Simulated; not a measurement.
# O_i (4-fold void) (−1) in a 48-atom cell of ThSiO4 (I4_1/amd), part 2 of 2

One charge state (−1) of a self-interstitial in ThSiO4 (I4_1/amd), run in a cell of 48 host atoms with 1 O put in.

Plane-wave PAW DFT, PBEsol; relaxation and single points of a defect supercell at fixed charge in a uniform background.

So far. Step 2 (Geometry, PBEsol): Among the atoms that came to bonding distance: Si16–O49 1.78 Å (from 2.98).

### Step 3. Single point

Level of this step: plane-wave PAW DFT, PBEsol; single point of a charged defect supercell on the structure relaxed with PBEsol.

Defect states can disperse in a cell of this size, so the energy is taken again at a 2×2×2 shifted mesh, on the relaxed structure. This run also reports how far each state near the gap is spread, and the spin density at the nuclei.

The sampling is now a 2×2×2 shifted mesh.

Input file qm1_M1.point/input.yaml:

```yaml
crystal:
  checkpoint: "../qm1_M1.relax.run"
  host: checkpoint
total_charge: -1
basis:
  ecutwfc: 420
  xc_grid: 2
hamiltonian:
  xc: pbesol
kpoints:
  mp_grid: { grid: [2, 2, 2], shift: [0.5, 0.5, 0.5] }
magnetization:
  spin_polarized: true
  initial_magnetization: 1
  spin_locking: { lock_magnetization: hard }
scf:
  occupations: { method: fermi_dirac, width: 0.01 }
  max_iter: 100
output:
  forces: true
  eigenvalues: true
  charged_corrections:
    epsilon: [3.7, 3.7, 3.93]
    static_epsilon: [13.47, 13.47, 11.97]
    defect_position: [0.75, 0.75, 0.515796]
  eigenstates: { localisation: true }
  populations: true
  efg: {}
checkpoint:
  read: "../qm1_M1.relax.run"
  write: "../qm1_M1.point.run"
  compress: false
  write_wavefunctions: false
  write_every: 100000
```

Command:

```console
dft run input.yaml --threads 4 --pin off --max-ram 7536MiB --backend cpu --events-out ev --progress --plain --runs-dir out
```

Numbers of over 12 decimals in the logs are rounded to 6 here.

What it wrote:

```text
[...]
crystal.checkpoint: the structure is that of <dir>, a `relax` run, at its step 13: its result, under pbesol at a charge of -1 e; 49 atoms read, 0 with a starting moment; crystal.structure_sha256 for this input is
Th: projections on atomic orbitals take those of the free atom [Xe 4f14 5d10] 5f0 6s2 6p6 6d2 7s2, of charge +0.00 (hamiltonian.pseudopotentials.projection_atoms); [...]
Th: output.efg is read without spin–orbit coupling, which moves field gradients at and beside such atoms by some per cent and up to a factor of two; PAW files take it under magnetization.noncollinear and magnetization.spin_orbit
[...]
Crystal: 49 atoms, lattice volume = 640.664 Å³
Basis set: ecut = 420 eV, 12505 PW (Γ), exchange–correlation on 128×128×144 points (8 copies of the dense FFT grid, shifted against one another)
Bands: 213, of which v1, the nominal top of the filled ones, is band 164 counted from 1 (163 counted from 0)
Symmetry: 1 space group operations
[...]
k-points: 4 of 8 (time reversal used)
[...]
Stability of the state it starts from, as read at its close in the collinear treatment: not read negative (Ritz values of 1 − χ₀K, real part plus size of imaginary part, from 0.99 to 1.1, by its mixing steps under no symmetry); [...]
Starting moments: Σ|m| = 1 μB on 49 of 49 sites; this step starts from the density that it was given
[...]
iter 1 solved again at ethr=6.14e-7 eV; its pass at ethr=3.10e-3 eV (dr2=2.01e-3 eV) is discarded
[...]
SCF iter   6: F=-127997.056506 eV  HF=-127997.056506 eV  |F-HF|=8.15e-10  |Δ(HF+E_count)|=   1.09e-7  Δρ=1.31e-6 (↑1.01e-6 ↓1.31e-6)  dr2=2.91e-8  dr2_m=1.25e-9  M=1.000 μB ∫|m|=1.127 μB  ethr=3.06e-11  ⟨swp⟩=5.2  Hψ=6391  notcnv=0
SCF 1 converged in 6 iterations: F = -127997.056506 eV  dr2 = 2.91e-8
[...]
SCF converged after 6 iterations
[...]
Magnetization: 1.0000 μB (164.0000 up, 163.0000 down)
Absolute magnetization: 1.1286 μB (∫|ρ↑−ρ↓|, with the PAW one-centre terms)
[...]
Per-site moments (μB) at R_I (Å): [(0.000347855, 0.969496), (-0.000239268, 0.975901), (0.000343479, 0.970242), [... 46 left out ...]
Free energy (F): -127997.056506 eV
[...]
Internal energy: -127997.056506 eV  (E = F + TS)
E sigma→0 (E₀):  -127997.056506 eV
Fermi energy:    9.560844 (↑ 10.807330, ↓ 9.165250) eV
[...]
--- Forces (eV/Å), atoms counted from 1 ---
  atom   1  Th     0.00433020    -0.01289490    -0.00384141
  atom   2  Th     0.00315895    -0.01954165    -0.00135271
  [... 1 atom left out ...]
  atom   4  Th     0.01352297    -0.00324807     0.01661368
  atom   5  Th    -0.01509815     0.01036904    -0.00304599
  [... 6 atoms left out ...]
  atom  12  Si     0.00804016    -0.00774551    -0.00157068
  [... 3 atoms left out ...]
  atom  16  Si    -0.00415261    -0.00228425     0.01056660
  [... 7 atoms left out ...]
  atom  24  O     -0.00967796     0.00540048     0.00403840
  [... 7 atoms left out ...]
  atom  32  O     -0.01089051     0.00913555     0.00369411
  [... 2 atoms left out ...]
  atom  35  O      0.00351223    -0.00895998    -0.00812494
  [... 7 atoms left out ...]
  atom  43  O     -0.00427832    -0.01186379    -0.00353520
  [... 1 atom left out ...]
  atom  45  O     -0.00787675     0.01579943    -0.00861886
  [... 3 atoms left out ...]
  atom  49  O      0.00981278     0.00589715    -0.00381281
  max |Σ_I F_I| component: 3.95e-5 eV/Å
--- PAW observables at the nuclei: V_zz in 10²¹ V/m², potentials from the cell's mean, atoms counted from 1 ---
  [... 6 lines on atoms farther from the defect left out ...]
  atom   4  Th V_zz =    +6.253013   η = 0.2689   by run symmetry: allowed
            electrostatic potential = -20414.941482 V   contact ρ = 31035274.818603 e/Å³   contact ρ_s (e/Å³): all electrons -0.912306, valence -0.922372
  atom   5  Th V_zz =   -11.257614   η = 0.6034   by run symmetry: allowed
[...]
atom  12  Si V_zz =    -2.098175   η = 0.5471   by run symmetry: allowed
[...]
atom  16  Si V_zz =    +2.138621   η = 0.3867   by run symmetry: allowed
[...]
atom  24  O  V_zz =    +7.671313   η = 0.6758   by run symmetry: allowed
[...]
atom  32  O  V_zz =    +5.133920   η = 0.1825   by run symmetry: allowed
[...]
atom  35  O  V_zz =    +5.149728   η = 0.2225   by run symmetry: allowed
[...]
atom  43  O  V_zz =    +5.109255   η = 0.2670   by run symmetry: allowed
[...]
atom  45  O  V_zz =    +4.889700   η = 0.1281   by run symmetry: allowed
[...]
atom  49  O  V_zz =    +7.623034   η = 0.6827   by run symmetry: allowed
[...]
F Makov-Payne    = n/a  (the rows are of the electrons' constant alone; dft place-levels tells what screens the charge)
[...]
--- Band table (eV; the first three rows and the last of 8) ---
[...]
[... further k-points left out ...]
--- Löwdin populations: 49 sites ---
  site symbol       q [e]    m [muB]
     0     Th     10.8475     0.0006
     1     Th     10.8371    -0.0006
  [... 1 atom left out ...]
     3     Th     10.8597    -0.0171
     4     Th     10.8615    -0.0191
  [... 6 atoms left out ...]
    11     Si      2.3630    -0.0011
  [... 3 atoms left out ...]
    15     Si      2.4081    -0.0184
  [... 7 atoms left out ...]
    23      O      6.4897     0.5020
  [... 7 atoms left out ...]
    31      O      6.6270     0.0078
  [... 2 atoms left out ...]
    34      O      6.6349     0.0203
  [... 7 atoms left out ...]
    42      O      6.6413     0.0012
  [... 1 atom left out ...]
    44      O      6.6349     0.0000
  [... 3 atoms left out ...]
    48      O      6.4904     0.5013
  spilling = 0.007324 (of n_electrons = 327.000000)
```

Run time: 66 s. Hardware: 4 threads of Arm Neoverse V2, shared host; peak memory 3.2 GiB; 4.2 min of CPU time.

Under PBEsol at a 2×2×2 shifted mesh the largest force component on this structure is 0.02 eV/Å.

States next to the filling edge at the first k-point, on the run's own zero (eigenstates.tsv). The participation number counts the atoms that a state is spread over, of 49; bands count from 0.

| spin | band | energy (eV) | occupation | participation | largest share on | share |
| --- | --- | --- | --- | --- | --- | --- |
| down | 157 | 7.437 | 1.00 | 23.7 | O21 | 0.07 |
| down | 158 | 7.573 | 1.00 | 15.0 | O44 | 0.14 |
| down | 159 | 7.622 | 1.00 | 20.5 | O27 | 0.12 |
| down | 160 | 7.669 | 1.00 | 19.1 | O27 | 0.11 |
| down | 161 | 7.748 | 1.00 | 16.2 | O25 | 0.12 |
| down | 162 | 8.050 | 1.00 | 7.6 | O24 | 0.24 |
| down | 163 | 10.293 | 0.00 | 2.6 | O49 | 0.43 |
| down | 164 | 12.815 | 0.00 | 10.7 | Th8 | 0.17 |
| down | 165 | 12.901 | 0.00 | 10.0 | Th8 | 0.19 |
| down | 166 | 12.945 | 0.00 | 6.4 | Th6 | 0.34 |
| down | 167 | 13.004 | 0.00 | 9.2 | Th8 | 0.24 |
| up | 158 | 7.545 | 1.00 | 13.7 | O44 | 0.16 |
| up | 159 | 7.574 | 1.00 | 17.4 | O27 | 0.13 |
| up | 160 | 7.621 | 1.00 | 22.7 | O27 | 0.10 |
| up | 161 | 7.675 | 1.00 | 23.2 | O25 | 0.12 |
| up | 162 | 7.888 | 1.00 | 11.1 | O24 | 0.14 |
| up | 163 | 8.832 | 1.00 | 2.8 | O49 | 0.42 |
| up | 164 | 12.813 | 0.00 | 10.7 | Th8 | 0.17 |
| up | 165 | 12.901 | 0.00 | 9.9 | Th8 | 0.19 |
| up | 166 | 12.944 | 0.00 | 6.4 | Th6 | 0.34 |
| up | 167 | 13.003 | 0.00 | 9.2 | Th8 | 0.24 |
| up | 168 | 13.038 | 0.00 | 10.2 | Th6 | 0.19 |

Under PBEsol at the first k-point of a 2×2×2 shifted mesh, the highest filled state is spin up, spread over 3 of 49 atoms, and the lowest empty one, 1.46 eV above it, is spin down, spread over 3 of 49 atoms.

Löwdin populations of the atoms near the centre, and their excess over far atoms of the same element, which can also hold differences between inequivalent host sites (the log counts sites from 0):

| atom | distance from the centre (Å) | electrons | excess |
| --- | --- | --- | --- |
| O49 | 1.06 | 6.490 | -0.152 |
| O43 | 2.06 | 6.641 | -0.001 |
| O35 | 2.08 | 6.635 | -0.007 |
| O32 | 2.20 | 6.627 | -0.015 |
| Si12 | 2.43 | 2.363 | -0.007 |
| Th4 | 2.62 | 10.860 | 0.018 |
| Si16 | 2.79 | 2.408 | 0.039 |
| Th5 | 2.87 | 10.862 | 0.020 |

The largest moments in the atoms' spheres: O24 0.41, O49 0.41, O33 0.02, O35 0.02, O17 0.01, O32 0.01 μB.

Isotropic hyperfine couplings from the contact spin densities (Fermi contact term with core polarisation, no dipolar part), the largest:

| atom | isotope | distance from the centre (Å) | contact spin density (e/Å³) | A (MHz) |
| --- | --- | --- | --- | --- |
| Si16 | 29Si | 2.79 | -0.237 | 31.2 |
| O24 | 17O | 2.91 | 0.228 | -20.4 |
| O49 | 17O | 1.06 | 0.227 | -20.4 |
| Th4 | 229Th | 2.62 | -0.912 | -19.5 |
| Th5 | 229Th | 2.87 | -0.563 | -12.0 |
| O33 | 17O | 5.57 | 0.0697 | -6.3 |
| O35 | 17O | 2.08 | 0.0695 | -6.2 |
| O17 | 17O | 4.73 | 0.0383 | -3.4 |
| O32 | 17O | 2.20 | 0.0379 | -3.4 |
| O40 | 17O | 4.63 | 0.0242 | -2.2 |

From the caveats of place-levels on the PBEsol run of this state at a 2×2×2 shifted mesh, each cut to its opening words:

- charge −1 (1 μB): its alignment with the host at atomic sites is doubtful: a part of the defect, O at [0.9382, 0.4871, 0.3799], stands 2.91 Å off the defect's place or the [...]
- charge −1 (1 μB): its displacements don't fall off away from the defect: farther atoms stand 0.046 Å off the host's places

### Step 4. Results

- charge: −1
- total moment: 1.00 μB, locked in the input
- energy gained in the first finished relaxation of this state as set up: 4.69 eV, from the start as set up
- largest displacement from the places given at the start: 1.06 Å
- neighbours of O49: Si 1.78, O 1.98, Th 2.48, O 2.53, Th 2.54, O 2.56 Å
- correction by place-levels, image charge and alignment (PBEsol): -0.01 eV
- highest filled state at the first k-point: spin up, spread over 3 of 49 atoms
- lowest empty state at the first k-point: 1.46 eV above it, spin down, spread over 3 of 49 atoms
- largest moment in an atom's sphere: 0.41 μB on O24; 1 other comes within a tenth of that
- largest contact hyperfine coupling: 31 MHz (29Si, Si16)

What this shows: At charge −1 the cell relaxes by 4.69 eV from its start (a figure that depends in part on that start) in its first finished relaxation; after the last one (PBEsol) atoms stand up to 1.06 Å from the places given at the start; at the first k-point the highest filled state is spread over 3 of 49 atoms and the lowest empty one lies 1.46 eV above it. place-levels (PBEsol) holds charge −1 at 1 μB, and puts (0/−1) at 2.13 eV and (−1/−2) at 2.41 eV above the valence top, with a gap of 4.98 eV. The energy fell by 4.695 eV from the randomly displaced start; against the sites as typed, O49 ends farthest off, by 1.06 Å, once the mean shift is taken out. O49 ends 1.06 Å from where it was put, so the defect's name tells the start alone. Against a neutral run at the same places, place-levels reads the difference in charge as narrow (1.02 Å where it is widest against the cell, wide from 1.36 Å); the carrier so read can be that of either run. What this leaves open: PBEsol makes the gap too small and tends to spread out bound carriers; spin–orbit coupling, which can matter with heavy atoms, is left out.

[Logs are printed without paths, hosts, clocks, repeated set-up lines and the standing remarks that a program may print on its own settings, such as how far it seeks lower states.]

[Hosts, paths, dates, database ids (printed as entryN), source tags and the programs' standing remarks are cut or masked in the printed files.]

[A defect's name tells the site on which it was built; relaxed atoms can leave that site.]

[For some hosts the program warned that the k-mesh of the response run may be too coarse for force constants and the static dielectric constant; such warnings are not shown here.]
